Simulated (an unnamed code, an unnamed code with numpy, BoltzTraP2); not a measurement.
# Strain and the band edges of SrAlGeH, part 2 of 2

Wanted: volume and shear deformation potentials of SrAlGeH, with elastic constants from the same runs. The cell was relaxed beforehand at this level; its volume lies 7.6 % under that of the starting entry.

unnamed code; DFT LDA, scalar-relativistic, plane waves, PAW.

So far. Step 5 (Strained cell: uniform, -0.5 %): The pressure is 0.96 GPa.

## (8) Strained cell: along z, +0.5 % (continued)

From the run's Fermi level; bands 1 to 14 are filled. Levels at the listed points:

```tsv
k1	k2	k3	band 12 (eV)	band 13 (eV)	band 14 (eV)	band 15 (eV)	band 16 (eV)	band 17 (eV)
-0.4493	0.4493	-0.187	-3.725	-2.003	-1.193	0.2386	2.063	3.16
0	-0.4493	-0.187	-3.725	-2.003	-1.193	0.2386	2.063	3.16
-0.4493	0	0.187	-3.725	-2.003	-1.193	0.2386	2.063	3.16
0.3333	0.3333	0	-4.173	-2.917	-1.084	0.6957	2.554	3.537
0	0	0.5	-0.6009	-0.6009	-0.2447	1.308	1.486	1.486
```

## (9) Strained cell: along z, -0.5 %

The same strain reversed: the difference of the two runs gives the linear term.

The cell differs from the one that the last finished run ended in (c 4.780 → 4.733 Å).

Contents of input.yaml:

```yaml
crystal:
  lattice:
    - [4.1897043712, 0.0, 0.0]
    - [-2.0948521856, 3.6283904198, 0.0]
    - [0.0, 0.0, 4.7328461274]
  atoms:
    - { symbol: Sr, position: [0.3333333333, 0.6666666667, 0.006552472] }
    - { symbol: Al, position: [0.0, 0.0, 0.4635925064] }
    - { symbol: Ge, position: [0.6666666667, 0.3333333333, 0.5627097303] }
    - { symbol: H, position: [0.0, 0.0, 0.0963432913] }
kpoints:
  mp_grid: { grid: [9, 9, 6] }
hamiltonian:
  xc: lda
scf:
  occupations: { method: gaussian, width: 0.01 }
  n_extra_bands: 7
output:
  forces: true
  stress: true
  eigenvalues: true
  eigenstates:
    kpoints:
      - [-0.449322799, 0.449322799, -0.187042574]
      - [0.0, -0.449322799, -0.187042574]
      - [-0.449322799, 0.0, 0.187042574]
      - [0.333333333, 0.333333333, 0.0]
      - [0.0, 0.0, 0.5]
  write_potential: true
  volumetric_format: npy
relax:
  adjacent_minimum: "off"
  f_tol: 0.002
  max_steps: 30
```

On the command line:

```
$ dft run input.yaml --threads 2 --pin off --max-ram 5120MiB --backend cpu --events-out ev --progress --plain --runs-dir out
```

Numbers of over 12 decimals in the logs are rounded to 6 here.

What it wrote:

```text
[...]
Crystal: 4 atoms, lattice volume = 71.948 Å³
Basis set: ecut = 420 eV, 1401 PW (Γ)
Bands: 21, of which v1, the nominal top of the filled ones, is band 14 counted from 1 (13 counted from 0)
Symmetry: 6 space group operations
[...]
k-points: 62 of 486 (time reversal used)
[...]
--- Relaxed structure (7 steps of the walk, 5 accepted, 0 SCFs on fresh bases) ---
  F+E_penalty+E_count = -8190.86214676 eV   max|allowed force component| = 5.322e-4 eV/Å
  atoms:
    - { symbol: Sr, position: [0.333333, 0.666667, 0.00710736] }
    - { symbol: Al, position: [1.0751732797363873e-19, 0, 0.464335] }
    - { symbol: Ge, position: [0.666667, 0.333333, 0.562446] }
    - { symbol: H, position: [-1.496462439118005e-19, 0, 0.095310] }
[key lines of the parts left out:]
SCF converged after 4 iterations
Free energy (F): -8190.862147 eV
Fermi energy:    8.504330 eV
P = ⅓ Tr σ = 0.1940 GPa (1.940 kbar)
```

It took 21 s on 2 threads of Intel Xeon Platinum 8488C (Sapphire Rapids), shared host; peak memory 0.49 GiB.

From the run's Fermi level; bands 1 to 14 are filled. Levels at the listed points:

```tsv
k1	k2	k3	band 12 (eV)	band 13 (eV)	band 14 (eV)	band 15 (eV)	band 16 (eV)	band 17 (eV)
-0.4493	0.4493	-0.187	-3.726	-2.051	-1.203	0.2199	2.11	3.168
0	-0.4493	-0.187	-3.726	-2.051	-1.203	0.2199	2.11	3.168
-0.4493	0	0.187	-3.726	-2.051	-1.203	0.2199	2.11	3.168
0.3333	0.3333	0	-4.222	-2.885	-1.075	0.6721	2.595	3.484
0	0	0.5	-0.6475	-0.6475	-0.2294	1.29	1.432	1.432
```

## (10) Deformation potentials

Levels of different cells share no zero. Differences between bands need none; single edges are taken against the potential at the nuclei and a deep semicore band.

This step: DFT LDA, scalar-relativistic, plane waves, PAW (unnamed code with numpy post-processing).

This step gave:

```
modulus for uniform scaling (Voigt)     : 62.2 GPa
conduction volume potential             : 2.079 eV, from the deepest semicore band
valence volume potential                : 2.41 eV, from the deepest semicore band
longitudinal constants                  : 154.9, 154.9, 63.6 GPa, along x, y and z of the run's Cartesian frame, ions relaxed
effective acoustic potentials           : 4.01, 2.29 eV, electrons and holes, as the scattering model takes them: the volume part, with a shear part where a uniaxial potential or b and d were obtained; below cubic symmetry the r.m.s. over the strain directions that were run, each counted once
bulk modulus                            : 50.6 GPa
volume deformation potential of the gap : -0.331 eV, dE_gap/dlnV
pressure coefficient of the gap         : -29.2 meV/GPa
```

Central differences at +-0.005; hydro per unit volume strain; mean over a degenerate set; potential at the nuclei: smooth potential under a Gaussian of 0.2 Å, mean over atoms; neither reference gives absolute potentials. Deformation, by row:

```tsv
strain	band	point	kx (Å⁻¹)	ky (Å⁻¹)	kz (Å⁻¹)	dE/d(strain), from the electrostatic potential at the nuclei (eV)	the same from the deepest semicore band (eV)	lowest branch less the mean (eV)	highest branch less the mean (eV)
hydro	conduction	(0,0.45,0.19)	-0.674	0.389	-0.247	0.162	2.079	-	-
hydro	conduction	K	-1	0	0	2.498	4.415	-	-
hydro	valence	A	0	0	-0.66	0.493	2.41	-	-
xx	conduction	(0,0.45,0.19)	-0.674	0.389	-0.247	1.827	3.063	-	-
xx	conduction	(0,0.45,0.19)	0	-0.778	-0.247	-4.945	-3.708	-	-
xx	conduction	K	-1	0	0	2.812	4.049	-	-
xx	valence	A	0	0	-0.66	1.766	3.003	-	-
zz	conduction	(0,0.45,0.19)	-0.674	0.389	-0.247	1.365	4.625	-	-
zz	conduction	K	-1	0	0	1.858	5.118	-	-
zz	valence	A	0	0	-0.66	-2.03	1.23	-	-
```

One per cent more volume, by uniform scaling, moves the gap of 0.47 eV by -3 meV.

## (11) What came out

| Item | Value |
| --- | --- |
| modulus for uniform scaling (Voigt) | 62.2 GPa |
| conduction volume potential | 2.079 eV, from the deepest semicore band |
| valence volume potential | 2.41 eV, from the deepest semicore band |
| longitudinal constants | 154.9, 154.9, 63.6 GPa, along x, y and z of the run's Cartesian frame, ions relaxed |
| effective acoustic potentials | 4.01, 2.29 eV, electrons and holes, as the scattering model takes them: the volume part, with a shear part where a uniaxial potential or b and d were obtained; below cubic symmetry the r.m.s. over the strain directions that were run, each counted once |
| bulk modulus | 50.6 GPa |
| volume deformation potential of the gap | -0.331 eV, dE_gap/dlnV |
| pressure coefficient of the gap | -29.2 meV/GPa |

In words: The gap changes by -0.33 eV per unit of uniform volume strain, and by -29 meV per GPa of hydrostatic pressure. Uniform shrinking of the cell opens the gap. Pressure strains the axes unevenly, the soft one most, so the pressure coefficient follows from the strain along each axis and is not the volume potential over the bulk modulus. Differences between bands need no reference. Shifts of a single edge depend on the reference, and neither one used here is absolute. Spin–orbit coupling is left out, which can shift and split bands of the heavier elements. Below cubic symmetry pressure strains the axes unequally, so the pressure coefficient is built from the potentials along the axes and differs from −a/B.

[Launcher and loader lines and one remark on files are left out of these logs.]

[Logs are printed without paths, hosts, clocks, repeated set-up lines and the standing remarks that a program may print on its own settings, such as how far it seeks lower states.]

[Hosts, paths, dates, database ids (printed as entryN), source tags and the programs' standing remarks are cut or masked in the printed files.]
